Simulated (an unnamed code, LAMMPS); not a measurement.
## Glassy 64SiO2-36Na2O (mol %) (84 atoms): a short ab initio trajectory

Aim: follow glassy 64SiO2-36Na2O (mol %) (84 atoms) for a short time with forces from DFT, then look at structure and electrons in the last frame.

Main program and level: unnamed code; Kohn-Sham DFT, PBE, PAW (set soft_2), plane waves.

Report form: the programs' logs are mostly left out.

## Step 1: Set-up

The cell holds 84 atoms: 18 Si, 20 Na and 46 O. Its edges and angles: a = 10.469 Å, b = 10.469 Å, c = 10.469 Å, α = 90.0°, β = 90.0°, γ = 90.0°. 84 atoms (18 Si, 20 Na, 46 O) placed at random at 2.46 g/cm³, melted at 4000 K for 10 ps at fixed volume with the Morse and Coulomb pair potential with partial charges (Pedone, Malavasi, Menziani, Cormack and Segre, J. Phys. Chem. B 110, 11780 (2006)). Quenched from 4000 K to 300 K at 10 K/ps and fixed volume, held 10 ps at zero pressure, then minimised at fixed cell.

Before any run, some limits are plain. The quench rate of 10 K/ps far exceeds what a furnace or splat quench reaches, so expect more defects and frozen-in strain than in a real sample. The network of bonds at the start is that of the classical potential that made the cell. The Brillouin zone is sampled at Γ only, in a cell whose shortest periodic width is 10 Å.

## Step 2: The classical run that made the cell

A classical potential makes the cell.

This step: classical MD, Morse and Coulomb pair potential with partial charges (Pedone, Malavasi, Menziani, Cormack and Segre, J. Phys. Chem. B 110, 11780 (2006)) (LAMMPS 22 Jul 2025 - Update 4).

in.lmp

```
# melt-quench of Si18Na20O46
units metal
atom_style charge
boundary p p p
region box block 0 10.4692 0 10.4692 0 10.4692
create_box 3 box
mass 1 28.0850   # Si
mass 2 22.9898   # Na
mass 3 15.9990   # O
create_atoms 1 random 18 33089 NULL overlap 1.5 maxtry 2000
create_atoms 2 random 20 33096 NULL overlap 1.5 maxtry 2000
create_atoms 3 random 46 33103 NULL overlap 1.5 maxtry 2000
pair_style hybrid/overlay pedone 5.5 coul/long 8.0
pair_coeff * * coul/long
pair_coeff 1 3 pedone 0.340554 2.006700 2.100000 1   # Si-O
pair_coeff 2 3 pedone 0.023363 1.763867 3.006315 5   # Na-O
pair_coeff 3 3 pedone 0.042395 1.379316 3.618701 22   # O-O
set type 1 charge 2.4
set type 2 charge 0.6
set type 3 charge -1.2
kspace_style pppm 1.0e-4
neigh_modify delay 0 every 1 check yes
thermo_style custom step time temp pe press density
thermo_modify norm yes
timestep 0.002
thermo 100
min_style cg
minimize 1e-4 1e-4 200 2000
reset_timestep 0
velocity all create 4000 33090 mom yes dist gaussian
fix lim all nve/limit 0.05
fix lan all langevin 4000 4000 0.2 33091 zero yes
thermo 500
run 1000 post no
# [... 10 lines left out ...]
thermo 1666
fix md all npt temp 300 300 0.2 iso 0 0 2
run 5000 post no
unfix md
thermo 100
min_style cg
minimize 0 1e-3 2000 20000
write_dump all custom glass.dump id type xs ys zs modify sort id
```

Started as:

```bash
$ lmp -in in.lmp -log none -nocite
```

## Step 3: Dynamics at 900 K

A Nosé–Hoover thermostat steers the temperature while disturbing the dynamics little. The time step is 1.0 fs.

input.yaml

```yaml
crystal:
  lattice:
    - [10.46859, 0.0, 0.0]
    - [0.0, 10.46859, 0.0]
    - [0.0, 0.0, 10.46859]
  atoms:
    - { symbol: Si, position: [0.24661, 0.20559, 0.28565] }
    - { symbol: Si, position: [0.50878, 0.48685, 0.14978] }
    - { symbol: Si, position: [0.52247, 0.385, 0.69224] }
    - { symbol: Si, position: [0.02753, 0.62422, 0.06582] }
    - { symbol: Si, position: [0.76718, 0.53958, 0.00286] }
    - { symbol: Si, position: [0.16557, 0.19306, 0.99527] }
    - { symbol: Si, position: [0.52909, 0.18424, 0.22817] }
    - { symbol: Si, position: [0.11969, 0.56916, 0.78469] }
[... 72 atom lines left out ...]
    - { symbol: O, position: [0.0195, 0.23641, 0.01575] }
    - { symbol: O, position: [0.99525, 0.40175, 0.3725] }
    - { symbol: O, position: [0.8538, 0.12609, 0.74571] }
    - { symbol: O, position: [0.80073, 0.65125, 0.6206] }
kpoints:
  mp_grid: { grid: [1, 1, 1] }
hamiltonian:
  xc: pbe
scf:
  occupations: { method: fermi_dirac, width: 0.05 }
output:
  forces: true
  stress: true
md:
  timestep: 1.0
  n_steps: 200
  ensemble: nvt_nose_hoover
  temperature: 900
  initial_velocities: maxwell_boltzmann
  seed: 3375
```

Started as:

```bash
$ dft run input.yaml --threads 4 --pin off --max-ram 8192MiB --backend cpu --events-out ev --progress --plain --runs-dir out
```

The job ended after 17 min (4 threads of Arm Neoverse V2, shared host; peak memory 1.5 GiB; 66 min of CPU time).

The program notes that the SCF threshold is loose for the stress and it switched symmetry off.

The trajectory, sampled:

```
time (fs)  T (K)  potential (meV/atom)  conserved (meV/atom)
      0.0    900                   0.0                  0.00
     13.0    720                  23.2                  0.06
     27.0    498                  52.4                  0.14
     40.0    585                  42.9                  0.12
     53.0    684                  33.2                  0.08
     67.0    717                  32.7                  0.03
     80.0    657                  44.3                  0.12
     93.0    687                  44.1                  0.16
    107.0    697                  46.2                  0.16
    120.0    739                  43.5                  0.09
    133.0    793                  39.0                  0.08
    147.0    764                  45.4                  0.15
    160.0    772                  47.0                  0.16
    173.0    843                  40.6                  0.13
    187.0    818                  46.6                  0.14
    200.0    778                  54.6                  0.17
```

Mean square displacement from the first frame to the last: Si 0.076 Å², Na 0.46 Å², O 0.17 Å².

Mean square displacement against time lag:

```
time lag (fs)  Na (Å²)   O (Å²)  Si (Å²)
          1.0   7.3e-5   1.1e-4   6.4e-5
          5.0  0.00180  0.00274  0.00155
          9.0  0.00577  0.00837  0.00467
         13.0   0.0119   0.0160  0.00878
         17.0   0.0199   0.0246   0.0131
         21.0   0.0298   0.0333   0.0172
         25.0   0.0413   0.0418   0.0207
         29.0   0.0543   0.0500   0.0236
         34.0   0.0722   0.0602   0.0268
         38.0   0.0876   0.0683   0.0291
         42.0    0.104   0.0762   0.0312
         46.0    0.120   0.0833   0.0332
         50.0    0.137   0.0893   0.0348
         54.0    0.155   0.0940   0.0360
         58.0    0.172   0.0975   0.0371
         62.0    0.189    0.100   0.0382
         67.0    0.210    0.104   0.0399
         71.0    0.226    0.107   0.0416
         75.0    0.242    0.111   0.0435
         79.0    0.258    0.115   0.0455
         83.0    0.272    0.119   0.0475
         87.0    0.287    0.122   0.0493
         91.0    0.300    0.126   0.0510
         95.0    0.313    0.129   0.0526
        100.0    0.327    0.134   0.0546
```

Over the second half of 200 fs the temperature averages 773 K, rising from about 727 to 810 K (means over the first and last quarter of that half). The conserved energy stays within 0.21 meV/atom, peak to peak. From first frame to last Na has the largest mean square displacement, 0.46 Å² at the end; the farthest move is 1.79 Å. The count of bonds goes from 160 in the first frame to 168 in the last, by one set of cutoffs: 11 pairs passed out of them and 19 came within. The run spans 0.20 ps, too short for its means to be equilibrium values.

## Step 4: Distances and neighbours late in the run

The g(r) is a mean over the second half; what follows it is taken at the last frame.

Density 2.46 g/cm³, 13.66 Å³ an atom.

Mean of 14 frames. g(r), total and by pair (bins of 0.2 Å):

```
r (Å)  total   O-O  O-Na   O-Si  Na-Na  Na-Si  Si-Si
 1.40   0.02  0.00  0.00   0.09   0.00   0.00   0.00
 1.60   2.67  0.00  0.00  11.37   0.00   0.00   0.00
 1.80   0.72  0.00  0.00   3.07   0.00   0.00   0.00
 2.00   0.07  0.00  0.23   0.03   0.00   0.00   0.00
 2.20   0.52  0.01  1.98   0.00   0.00   0.00   0.00
 2.40   0.94  0.45  3.10   0.00   0.00   0.00   0.00
 2.60   1.44  3.29  1.65   0.00   0.26   0.09   0.00
 2.80   1.11  2.56  0.76   0.00   0.59   0.95   0.30
 3.00   0.81  0.58  0.67   0.12   2.17   1.77   2.89
 3.20   1.03  0.78  0.71   0.32   2.04   2.56   3.44
 3.40   0.96  0.74  0.75   0.71   1.86   2.25   0.84
 3.60   1.00  0.85  0.82   1.09   1.55   1.77   0.03
 3.80   1.00  0.85  0.81   1.51   0.84   1.27   0.03
 4.00   1.02  0.80  0.78   1.72   1.08   0.83   0.64
 4.20   1.06  0.72  0.96   1.84   0.99   0.62   0.94
 4.40   1.13  0.88  1.39   1.48   0.68   0.77   0.91
 4.60   1.06  1.10  1.28   0.99   0.83   0.53   1.33
 4.80   1.00  1.19  1.23   0.79   0.65   0.59   0.73
 5.00   0.98  1.34  1.01   0.61   0.69   0.64   1.42
```

Bonds by pair of elements; cutoffs follow the first minimum of g(r), held within bounds set by covalent radii, and pairs that aren't listed don't count as bonded:

```
pair A-B  cutoff (Å)  bonds  mean length (Å)  spread (Å)  shortest (Å)  B about A  A about B
    O-Na        2.93     96             2.47       0.212          1.94       2.09        4.8
    O-Si        2.16     72             1.66       0.065          1.54       1.56          4
```

How many atoms have how many bonded neighbours:

```
element  mean  2   3   4  5  6  7
     Na   4.8  0   1   7  8  3  1
      O  3.65  5  14  19  8  0  0
     Si     4  0   0  18  0  0  0
```

Bond angles, per cent of each kind in bins of 5°:

```
angle (°)  O-Na-O  Na-O-Si  O-Si-O  Na-O-Na  Si-O-Si
    50–55     0.5      0.0     0.0      0.0      0.0
    55–60     3.7      0.0     0.0      0.0      0.0
    60–65     6.3      0.0     0.0      0.0      0.0
    65–70     4.7      0.8     0.0      2.2      0.0
    70–75     4.2      0.8     0.0     11.1      0.0
    75–80     5.2      1.6     0.0     12.2      0.0
    80–85     4.2      4.0     0.0      6.7      0.0
    85–90    10.0     12.0     0.0     12.2      0.0
    90–95     5.2     10.4     1.8      8.9      0.0
   95–100     3.7     15.2     3.7      8.9      0.0
  100–105     8.4      8.8    23.1      3.3      0.0
  105–110     6.3      4.8    24.1      6.7      0.0
  110–115     6.8      5.6    29.6      1.1      3.9
  115–120     4.2      6.4    13.0      8.9      7.7
  120–125     4.7      9.6     2.8      1.1      3.9
  125–130     3.7      4.8     1.8      4.4     11.5
  130–135     3.1      4.0     0.0      2.2     11.5
  135–140     2.1      2.4     0.0      2.2     19.2
  140–145     2.6      3.2     0.0      2.2      3.9
  145–150     3.1      3.2     0.0      1.1      3.9
  150–155     3.7      0.8     0.0      1.1     30.8
  155–160     2.1      0.8     0.0      0.0      0.0
  160–165     1.1      0.0     0.0      2.2      3.9
  165–170     0.5      0.0     0.0      1.1      0.0
  170–175     0.0      0.8     0.0      0.0      0.0
```

Bond angles (no mean is given where the spread exceeds 20°):

```
  angle  count  mean (°)  spread (°)
 O-Na-O    191         -           -
Na-O-Si    125       108          20
 O-Si-O    108       109         6.9
Na-O-Na     90         -           -
Si-O-Si     26       139        13.7
```

Oxygen atoms by the number of network formers (Si, P, Ge, B, Al, As, Ga) bound to them:

```
network formers bound to O  O atoms  per cent
                         0        0         0
                         1       20      43.5
                         2       26      56.5
```

Network units: each former by its oxygen neighbours and how many of them bridge to another former:

```
former  O neighbours  bridging O  atoms
    Si             4           1      1
    Si             4           2      5
    Si             4           3      7
    Si             4           4      5
```

Bond length by coordination (bonds to H left out):

```
element  coordination  atoms  mean bond length (Å)
     Na             3      1                  2.31
     Na             4      7                  2.44
     Na             5      8                  2.50
     Na             6      3                  2.52
     Na             7      1                  2.45
      O             2      5                  1.69
      O             3     14                  1.99
      O             4     19                  2.17
      O             5      8                  2.30
```

Rings of the network by King's shortest-path rule, up to 12 atoms, one path for each pair of neighbours; H, halogens, alkali and alkaline-earth atoms are left out, and the last column divides by all other atoms, bonded or not:

```
ring size (atoms)  rings  per network atom
               10      5             0.078
               12      4             0.062
```

First main peaks of g(r), for some of the pairs, lie near 2.7 Å (O-O), 2.4 Å (O-Na), 1.6 Å (O-Si), 3.3 Å (Na-Si) and 3.1 Å (Si-Si). By these cutoffs 40 % of Na atoms have 5, 41 % of O atoms have 4 and all Si atoms have 4 bonded neighbours. 56 % of the oxygens bridge two formers (Si) and 44 % are non-bridging. The commonest Si unit has 4 oxygens, 3 of them shared with other formers (7 of 18 atoms). Rings of 10 atoms are the most common (56 % of those counted); sizes run from 10 to 12, where the search stops.

[end of part 1 of 2]

[Logs are printed without paths, hosts, clocks, repeated set-up lines and the standing remarks that a program may print on its own settings, such as how far it seeks lower states.]

[Hosts, paths, dates, database ids (printed as entryN), source tags and the programs' standing remarks are cut or masked in the printed files.]
